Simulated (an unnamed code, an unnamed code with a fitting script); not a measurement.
**Volume and stiffness of K2MgH4 (I4/mmm) on a ladder of methods**

Wanted: volume and stiffness of K2MgH4 (I4/mmm), rung by rung, with cost.

Method: density functionals and EXX+RPA, plane waves, in the unnamed code.

### Step 1. Starting point

The structure is tetragonal, space group I4/mmm (No. 139). Conventional cell: a = 4.036 Å, b = 4.036 Å, c = 13.592 Å, α = 90.00°, β = 90.00°, γ = 90.00°. K has 9 H at 2.78 to 2.88 Å nearest. Nearest to Mg lie 6 H at 2.00 to 2.02 Å. H has 1 Mg at 2.00 Å and 4 H at 2.84 Å and 5 K at 2.86 to 2.88 Å nearest. Nearest to H lie 2 Mg at 2.02 Å and 4 K at 2.78 Å. Farther neighbours are not listed.

Geometry: measured (diffraction), cell scaled evenly, ions relaxed with LDA. The runs that relaxed it are not among those shown. The program's search for lower electronic states was switched off, so nothing shows that the state found is the lowest.

### Step 2. Energy LDA

This step: DFT, LDA, plane waves, PAW.

input.yaml

```yaml
crystal:
  lattice:
    - [-2.01805, 2.01805, 6.79605]
    - [2.01805, -2.01805, 6.79605]
    - [2.01805, 2.01805, -6.79605]
  atoms:
    - { symbol: K, position: [0.3588048044, 0.3588048044, 0.0] }
    - { symbol: K, position: [0.6411951956, 0.6411951956, 0.0] }
    - { symbol: Mg, position: [0.0, 0.0, 0.0] }
    - { symbol: H, position: [0.1470568827, 0.1470568827, 0.0] }
    - { symbol: H, position: [0.8529431173, 0.8529431173, 0.0] }
    - { symbol: H, position: [0.5, 0.0, 0.5] }
    - { symbol: H, position: [0.0, 0.5, 0.5] }
kpoints:
  mp_grid: { grid: [8, 8, 8] }
hamiltonian:
  xc: lda
  pseudopotentials: { kind: paw, source: dft }
scf:
  occupations: { method: fixed }
  n_extra_bands: 6
  lower_state_search: "off"
  convergence: { dr2_threshold: 1.0e-09 }
output:
  eigenvalues: true
```

The run is started by

```bash
> dft run input.yaml --threads 8 --pin off --max-ram 18432MiB --backend cpu --events-out ev --progress --plain --runs-dir out
```

Numbers of over 12 decimals in the logs are rounded to 6 here.

The program printed:

```text
basis.fft_grid_basis auto: the FFT boxes are laid along the combinations [[1, 0, 1], [0, 1, 1], [0, 0, 1]] of the cell's own vectors, 4.036, 4.036 and 7.371 Å long. The dense box has 40×40×72 points. Along the cell's own vectors, as sized, it would have 72×72×72, 3.24 times as many. Of the 16 symmetry operations that the crystal satisfies within crystal.symmetry.tolerance (time reversal apart; of a slab, those that k [...]
scf.n_extra_bands = 6 over 16 filled bands (N_el = 32.0): the run solves 22 bands
Engine: dft, aarch64-unknown-linux-gnu
Pseudopotentials: kind: paw
Pseudopotential: K, paw, valence charge 9, recommended cutoff 390 eV (normal), K.paw
Pseudopotential: Mg, paw, valence charge 10, recommended cutoff 620 eV (normal), Mg.paw
Pseudopotential: H, paw, valence charge 1, recommended cutoff 800 eV (normal), H.paw
Functional definition: SPW92
  exchange = slater_x
  correlation = pw_c
Crystal: 7 atoms, lattice volume = 110.708 Å³
Basis set: ecut = 800 eV, 5703 PW (Γ), FFT grids on a1+a3, a2+a3, a3
Bands: 22, of which v1, the nominal top of the filled ones, is band 16 counted from 1 (15 counted from 0)
Symmetry: 16 space group operations
Space group: I4/mmm (ITA 139), of the structure as read, at distance tolerance 4.8e-5 Å
k-points: 59 of 512
Non-local potential: K, projectors of the file, l = 0: 2, l = 1: 2, l = 2: 2, l = 3: 1
Non-local potential: Mg, projectors of the file, l = 0: 2, l = 1: 3, l = 2: 1, l = 3: 1
Non-local potential: H, projectors of the file, l = 0: 2, l = 1: 1, l = 2: 1
PAW form: soft (Blöchl's): semilocal exchange-correlation on the pseudo side does not see the compensation charge
PAW frozen core: K, regenerated for the run's functional, and the local potential with it (the file was generated under x = pbe(κ = 0.804, μ = 0.219515), c = pbe(β = 0.066725))
PAW frozen core: Mg, regenerated for the run's functional, and the local potential with it (the file was generated under x = pbe(κ = 0.804, μ = 0.219515), c = pbe(β = 0.066725))
PAW one-centre angular grid: K, 194 points (default); XC on 64 Gauss nodes
PAW one-centre angular grid: Mg, 194 points (default); XC on 64 Gauss nodes
PAW one-centre angular grid: H, 110 points (default); XC on 64 Gauss nodes
Initial density: superposition of atomic densities (chi_scale 0.1, normalization cell, long waves kept (reshape's long-wave potential 0.16 eV rms))
Initial wavefunctions: pseudopotential atomic-orbital guess
Functional: x = slater, c = lda
SCF iter   1: F=—  HF=-4959.579259 eV  |F-HF|=—  |Δ(HF+E_count)|=         —  Δρ=5.08e-2  dr2=3.01e0  ethr=3.10e-3  ⟨swp⟩=4.7  Hψ=5237  notcnv=0  defer=209
preconditioner: auto → Resta (q_TF=auto, 2.218 Å⁻¹)  ε∞=2.3  [insulator: Δε(μ)=4.083 eV  Ē_g=13.648 eV  n_scr=24 (ndim 8)  ℏωp=15.8 eV  f_vac=0.000  ε∞_Penn≈2.3]
SCF iter   2: F=—  HF=-4958.576585 eV  |F-HF|=—  |Δ(HF+E_count)|=    1.00e0  Δρ=1.92e-2  dr2=5.49e-1  ethr=3.10e-3  ⟨swp⟩=2.4  Hψ=2880  notcnv=0  defer=216
SCF iter   3: F=—  HF=-4958.379736 eV  |F-HF|=—  |Δ(HF+E_count)|=   1.97e-1  Δρ=3.57e-3  dr2=1.09e-2  ethr=1.71e-3  ⟨swp⟩=2.1  Hψ=1586  notcnv=0  defer=228
SCF iter   4: F=—  HF=-4958.380427 eV  |F-HF|=—  |Δ(HF+E_count)|=   6.90e-4  Δρ=1.08e-3  dr2=8.58e-4  ethr=3.42e-5  ⟨swp⟩=2.9  Hψ=2294  notcnv=0  defer=233
SCF iter   5: F=—  HF=-4958.380708 eV  |F-HF|=—  |Δ(HF+E_count)|=   2.81e-4  Δρ=1.19e-4  dr2=2.07e-5  ethr=2.68e-6  ⟨swp⟩=2.0  Hψ=2202  notcnv=0  defer=229
SCF iter   6: F=—  HF=-4958.380717 eV  |F-HF|=—  |Δ(HF+E_count)|=   9.32e-6  Δρ=3.71e-5  dr2=1.70e-6  ethr=6.45e-8  ⟨swp⟩=3.0  Hψ=1885  notcnv=0  defer=220
SCF iter   7: F=—  HF=-4958.380796 eV  |F-HF|=—  |Δ(HF+E_count)|=   7.90e-5  Δρ=7.93e-6  dr2=5.92e-8  ethr=5.30e-9  ⟨swp⟩=2.0  Hψ=1853  notcnv=0  defer=124
SCF iter   8: F=—  HF=-4958.380796 eV  |F-HF|=—  |Δ(HF+E_count)|=   5.73e-9  Δρ=1.78e-6  dr2=2.89e-9  ethr=1.85e-10  ⟨swp⟩=2.0  Hψ=1795  notcnv=0  defer=124
SCF iter   9: F=-4958.380796 eV  HF=-4958.380796 eV  |F-HF|=5.09e-11  |Δ(HF+E_count)|=  4.20e-10  Δρ=3.10e-7  dr2=8.06e-11  ethr=3.13e-12  ⟨swp⟩=10.1  Hψ=7318  notcnv=0
SCF 1 converged in 9 iterations: F = -4958.380796 eV  dr2 = 8.06e-11
[...]
SCF converged after 9 iterations
Free energy (F): -4958.380796 eV
Harris-Foulkes:  -4958.380796 eV  (|F-HF|=5.09e-11)
Internal energy: -4958.380796 eV  (E = F + TS)
E sigma→0 (E₀):  -4958.380796 eV
Fermi energy:    2.150811 eV
--- Per-component energies (eV) ---
  E_band       = -597.241211
  E_kinetic    = 722.687307
  E_local      = -3277.316069  (includes V_loc(G=0)·N_el)
  E_nonlocal   = 272.674042
  E_hartree    = 1106.178666
  E_xc         = -326.173468
  E_vxc        = -410.965156  (∫ρ·V_xc dr)
  E_paw        = -1774.188658  (= ΣΔE_a)
  E_vpaw       = -116.678272  (= ΣTr[D̂ρ^β])
  E_aug_tail   = -0.000456  (compensation charges beyond the density's cutoff)
  E_ewald      = -1682.907339
  E_core_change = 0.665180  (= ΣΔE_core)
  E_smearing   = -0.000000  (= −TS)
  E_closure    = 0.000000  (closes the sum)
  Σ components = -4958.380796   (vs F -4958.380796, Δ=0.00e0)
--- Band table (eV; the first three rows and the last of 59) ---
  k-point 0: bands = [... 12 lower, -2.5314, 0.5635, 1.5132, 2.1455, 7.0531, 7.5798, 7.6735, 7.6735, ... 2 higher]
  k-point 1: bands = [... 12 lower, -2.2616, 0.7484, 1.6122, 1.7699, 6.0847, 7.4386, 8.2163, 8.4798, ... 2 higher]
  k-point 2: bands = [... 12 lower, -1.5431, 1.0554, 1.0918, 1.6561, 5.3044, 7.2081, 7.3647, 8.4203, ... 2 higher]
  k-point 58: bands = [... 12 lower, -2.3108, -0.1082, 1.9319, 2.1292, 7.0301, 7.6781, 7.6781, 8.5527, ... 2 higher]
```

Wall time 3 s (8 threads of Arm Neoverse V1, shared host); peak memory 0.85 GiB; 22 s of CPU time.

Total energy -4958.3808 eV.

### Step 3. Energy HSE06

HSE06 mixes in a quarter of exact exchange at short range. Exchange couples all pairs of k points, which makes a full band path dear, so levels are read on the mesh and at chosen points.

This step: DFT, HSE06, plane waves, PAW.

Changes to input.yaml since step 2:

```diff
@@ -14,5 +14,5 @@
 kpoints:
-  mp_grid: { grid: [8, 8, 8] }
+  mp_grid: { grid: [4, 4, 4] }
 hamiltonian:
-  xc: lda
+  xc: hse06
   pseudopotentials: { kind: paw, source: dft }
```

The program printed:

```text
[...]
davidson cushion auto → on  (no smearing: the cushion is to keep the highest requested band from converging to the state above it; pin scf.eigensolver.cushion to override)
Crystal: 7 atoms, lattice volume = 110.708 Å³
Basis set: ecut = 800 eV, 5703 PW (Γ), FFT grids on a1+a3, a2+a3, a3
Bands: 22, of which v1, the nominal top of the filled ones, is band 16 counted from 1 (15 counted from 0)
Symmetry: 16 space group operations
[...]
k-points: 13 of 64
[...]
Fermi energy:    1.580049 eV
[...]
--- Band table (eV; the first three rows and the last of 13) ---
  k-point 0: bands = [... 12 lower, -3.4111, -0.0467, 0.9767, 1.5800, 7.9101, 8.6024, 8.6024, 8.6152, ... 2 higher]
  k-point 1: bands = [... 12 lower, -2.3380, 0.4245, 0.4730, 1.0794, 6.1471, 8.1324, 8.2638, 9.4288, ... 2 higher]
  k-point 2: bands = [... 12 lower, -0.2860, -0.2856, -0.2222, 0.3815, 6.9568, 7.8219, 7.8599, 7.9113, ... 2 higher]
  k-point 12: bands = [... 12 lower, -3.1881, -0.7146, 1.3788, 1.5694, 7.8769, 8.6218, 8.6218, 9.6352, ... 2 higher]
[key lines of the parts left out:]
Free energy (F): -5066.622322 eV
```

Wall time 32 s (8 threads); peak memory 7.5 GiB; 3.9 min of CPU time.

Total energy -5066.6223 eV.

### Step 4. Energy HSE06-D3(BJ)

This step: DFT, HSE06 with D3(BJ) dispersion, plane waves, PAW.

Changes to input.yaml since step 3:

```diff
@@ -18,2 +18,3 @@
   pseudopotentials: { kind: paw, source: dft }
+  dispersion: d3bj
 scf:
```

The program printed:

```text
[...]
Crystal: 7 atoms, lattice volume = 110.708 Å³
Basis set: ecut = 800 eV, 5703 PW (Γ), FFT grids on a1+a3, a2+a3, a3
Bands: 22, of which v1, the nominal top of the filled ones, is band 16 counted from 1 (15 counted from 0)
Symmetry: 16 space group operations
[...]
k-points: 13 of 64
[...]
SCF iter   1: F=—  HF=-5066.824987 eV  |F-HF|=—  |Δ(HF+E_count)|=         —  Δρ=5.77e-2  dr2=3.82e0  ethr=1.00e-1  ⟨swp⟩=8.4  Hψ=1017  notcnv=0
[...]
Fermi energy:    1.580049 eV
[...]
--- Band table (eV; the first three rows and the last of 13) ---
  k-point 0: bands = [... 12 lower, -3.4111, -0.0467, 0.9767, 1.5800, 7.9101, 8.6024, 8.6024, 8.6152, ... 2 higher]
  k-point 1: bands = [... 12 lower, -2.3380, 0.4245, 0.4730, 1.0794, 6.1471, 8.1324, 8.2638, 9.4288, ... 2 higher]
  k-point 2: bands = [... 12 lower, -0.2860, -0.2856, -0.2222, 0.3815, 6.9568, 7.8219, 7.8599, 7.9113, ... 2 higher]
  k-point 12: bands = [... 12 lower, -3.1881, -0.7146, 1.3788, 1.5694, 7.8769, 8.6218, 8.6218, 9.6352, ... 2 higher]
[key lines of the parts left out:]
Free energy (F): -5067.853787 eV
```

It took 32 s on 8 threads; peak memory 7.5 GiB; 3.9 min of CPU time.

Total energy -5067.8538 eV.

### Step 5. Energy RPA

The RPA correlation energy is summed at several response cutoffs, since it converges slowly from above.

This step: EXX+RPA on LDA, plane waves, norm-conserving pseudopotentials.

input.yaml, the sections that differ from step 4:

```yaml
hamiltonian:
  xc: lda
  pseudopotentials: { kind: nc, xc_functional: pbe }
scf:
  occupations: { method: fixed }
  lower_state_search: "off"
  convergence: { dr2_threshold: 1.0e-09 }
output:
  rpa_energy:
    ecut_chi_ladder: [132, 154, 176, 198, 220]
    long_wavelength: optical_limit
    n_empty_bands: 290
basis:
  ecutwfc: 1142.878222
  xc_grid: 3
# crystal, kpoints: as in step 4
```

The program printed:

```text
[...]
Crystal: 7 atoms, lattice volume = 110.708 Å³
Basis set: ecut = 1142.878222 eV, 9677 PW (Γ), exchange–correlation on 270×270×270 points (27 copies of the dense FFT grid, shifted against one another)
Bands: 23, of which v1, the nominal top of the filled ones, is band 16 counted from 1 (15 counted from 0)
Symmetry: 16 space group operations
[...]
k-points: 13 of 64
[...]
SCF iter   1: F=—  HF=-3209.358401 eV  |F-HF|=—  |Δ(HF+E_count)|=         —  Δρ=5.50e-2  dr2=3.24e0  ethr=3.10e-3  ⟨swp⟩=5.3  Hψ=1299  notcnv=0  defer=44
[...]
SCF iter   8: F=-3208.052224 eV  HF=-3208.052224 eV  |F-HF|=4.67e-10  |Δ(HF+E_count)|=   1.26e-9  Δρ=9.30e-7  dr2=8.79e-10  ethr=3.13e-12  ⟨swp⟩=15.6  Hψ=2364  notcnv=0
SCF 1 converged in 8 iterations: F = -3208.052224 eV  dr2 = 8.79e-10
NSCF: frozen V_eff on 13 k-points
EXX+RPA screening: q 1/13 (q-point 5)
EXX+RPA screening: q 2/13 (q-point 4)
EXX+RPA screening: q 3/13 (q-point 7)
EXX+RPA screening: q 4/13 (q-point 10)
EXX+RPA screening: q 5/13 (q-point 2)
EXX+RPA screening: q 6/13
EXX+RPA screening: q 7/13 (q-point 11)
EXX+RPA screening: q 8/13 (q-point 12)
EXX+RPA screening: q 9/13 (q-point 3)
EXX+RPA screening: q 10/13 (q-point 8)
EXX+RPA screening: q 11/13 (q-point 9)
EXX+RPA screening: q 12/13 (q-point 13)
EXX+RPA screening: q 13/13 (q-point 1)
[...]
SCF converged after 8 iterations
Free energy (F): -3208.052224 eV
[...]
Internal energy: -3208.052224 eV  (E = F + TS)
E sigma→0 (E₀):  -3208.052224 eV
Fermi energy:    2.232281 eV
[...]
--- Band table (eV; the first three rows and the last of 13) ---
  k-point 0: bands = [... 12 lower, -2.4577, 0.6537, 1.6051, 2.2323, 7.1339, 7.6786, 7.7843, 7.7843, ... 3 higher]
  k-point 1: bands = [... 12 lower, -1.4633, 1.1502, 1.1863, 1.7489, 5.3789, 7.3091, 7.4510, 8.5266, ... 3 higher]
  k-point 2: bands = [... 12 lower, 0.4293, 0.5004, 0.5006, 1.1017, 6.1808, 7.0632, 7.0790, 7.0993, ... 3 higher]
  k-point 12: bands = [... 12 lower, -2.2341, -0.0205, 2.0182, 2.2159, 7.1337, 7.7886, 7.7886, 8.6602, ... 3 higher]
--- EXX+RPA: 4×4×4 mesh (13 irreducible q, 364/832 k–q pairs), 306 bands' worth read of 311 solved (the sum completed by the states above those read; Γ's head and wings end at those read), 16 occupied, 13 frequency nodes, the response taken to reach 1196.1 eV, pair-density box ratio 4, q→0 included in E_x (Coulomb truncated on the Wigner–Seitz cell) and E_c (k·p head, wings) ---
  smallest occupied→empty transition 3.147e0 eV, smallest direct gap 3.531e0 eV
  indirect gap at most 3.147e0 eV, over 13 k-points of the mesh
  bands read: the sum over 306 bands ends inside a degenerate multiplet in 2 slots, whose members it reads at an even weight; the widest, k=7: bands 306 to 307 (counted from 1) at 1/2 each
  E_x                     =      -462.655597 eV
  E_xc[n_v+n_c], E_xc[n_v] =      -478.209591, -476.241932 eV (parent functional, the pass's orbitals; any nonlocal part keeps n_c)
  E_c ladder  E_cut^χ (eV)   ⟨N_G⟩      E_cut^sphere (eV)      E_c (eV)
                  132.00      380.0            131.71        -30.815829
                  154.00      479.8            153.87        -32.903008
                  176.00      586.9            175.99        -34.631718
                  198.00      701.0            198.11        -36.079454
                  220.00      822.1            220.33        -37.306621
  E_c(E_cut→∞)            =       -42.610348 ± 0.418310 eV  (E_cut^-3/2 fit over 5 rungs)
  S(q), 6 of 12 wave vectors   |q| (1/Å)       S_0(q)   S_0 (bands read)   S_RPA(q)   (top rung; structure_factors; the frequency nodes sum S_0 to within 7.7e-7)
    ( 0.2500,  0.2500, -0.2500)    0.23113     0.010990           0.010830   0.006150
    ( 0.0000,  0.2500,  0.0000)    0.40598     0.032653           0.032162   0.018878
    ( 0.5000,  0.5000, -0.5000)    0.46227     0.041440           0.040797   0.024082
    ( 0.2500,  0.5000, -0.5000)    0.52122     0.051620           0.050805   0.030644
    ( 0.0000,  0.0000,  0.2500)    0.55039     0.056870           0.055963   0.033936
    ( 0.0000, -0.5000,  0.2500)    0.59696     0.065614           0.064544   0.039653
  core–valence xc dropped  : E_EXX =     -3192.498231 eV   E_EXX+RPA =     -3235.108579 eV
  core–valence xc semilocal: E_EXX =     -3194.465890 eV   E_EXX+RPA =     -3237.076238 eV
```

Run time: 8.2 min. Hardware: 8 threads; peak memory 3.8 GiB.

Numbers from this step:

| Quantity | Value |
| --- | --- |
| exact exchange energy | -462.6556 eV |
| RPA correlation energy | -42.61 eV |

Extrapolated from these cutoffs, the correlation energy is -6.09 eV per atom (fit error 0.06); such a limit moves with the range of cutoffs.

[end of part 1 of 2]

[Paths, hosts, dates, memory and timing lines, banners, echoed tables and standing remarks are left out of the program output.]

[Logs are printed without paths, hosts, clocks, repeated set-up lines and the standing remarks that a program may print on its own settings, such as how far it seeks lower states.]

[Runs of the session that timed out or met a known fault of the program may be left out.]

[Hosts, paths, dates, database ids (printed as entryN), source tags and the programs' standing remarks are cut or masked in the printed files.]
